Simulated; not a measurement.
# Si2Ni (Fm-3m): energy less the reference against strain, fitted and tested on a withheld row

System: Si2Ni (Fm-3m), 2 Si and 1 Ni in the cell. From the study “Si2Ni (Fm-3m): modes against biaxial strain in the (111) plane”.

Method: DFT PBEsol, scalar-relativistic, plane waves, PAW; PAW set soft_1. Settings shared by all rows: cutoff 420 eV. The runs are without spin polarisation, although Ni often carries a moment. The PAW files were made for PBE; the program adapts parts of them to the functional of the run, but their partial waves stay those of PBE, an approximation that was not tested in this session. Only the zone centre was solved, so an instability at another wavevector cannot show here.

Stress is positive in compression; energies are extrapolated to zero smearing, and E0 is that at rest; the edges not held and the atoms are relaxed in each cell; all runs use 16×16×16 k points and Methfessel-Paxton smearing of 0.2 eV.

Results; the value marked ? is withheld:

```csv
strain (%),energy less the reference (meV/atom)
-4,?
-3,22.14
-2,9.93
-1,2.46
0,0.00
1,2.34
2,9.12
3,20.36
4,35.78
```

**Question.** Choose a law, fit it, and give the withheld energy less the reference (strain = -4 %).

**Law.** Counted from rest, the energy starts with the square of the strain, and a cubic term holds the first anharmonic part. In symbols, E = c2 x² + c3 x³, x in %, with energy less the reference in meV/atom.

**Fit.** Least squares on 7 rows gives c2 = 2.3672 and c3 = -0.033215.

```
strain (%)  computed     fit  computed − fit
        -3     22.14  22.202          -0.062
        -2      9.93   9.735           0.195
        -1      2.46   2.400           0.060
         1      2.34   2.334           0.006
         2      9.12   9.203          -0.083
         3     20.36  20.408          -0.048
         4     35.78  35.749           0.031
```

The cubic term is negative, so stretching costs less than compression of the same size.

**Prediction.** At strain = -4 % the law predicts 40.001 meV/atom. The computed value is 39.17 meV/atom, 0.831 below the prediction. The row lies beyond the fitted rows, so this is an extrapolation. The miss is 9.3 times the rms residual of the fit, 0.089.

So the prediction fails: the law follows the fitted rows but not this one.

Wall times in the study that this comes from, which may hold more runs than are used here (PBEsol, Si2Ni, 3 atoms, cutoff 420 eV), all on 4 threads of Intel Xeon at 2.50GHz (Skylake/Cascade Lake), shared host:

| run | k-mesh | runs | wall time |
| --- | --- | --- | --- |
| cell relaxation | 14×14×14 | 1 | 40 s |
| cell relaxation | 16×16×16 | 9 | 47 to 64 s each |
| DFPT phonons | 16×16×16 | 9 | 1.7 to 2.9 min each |

[Logs are printed without paths, hosts, clocks, repeated set-up lines and the standing remarks that a program may print on its own settings, such as how far it seeks lower states.]

[Hosts, paths, dates, database ids (printed as entryN), source tags and the programs' standing remarks are cut or masked in the printed files.]
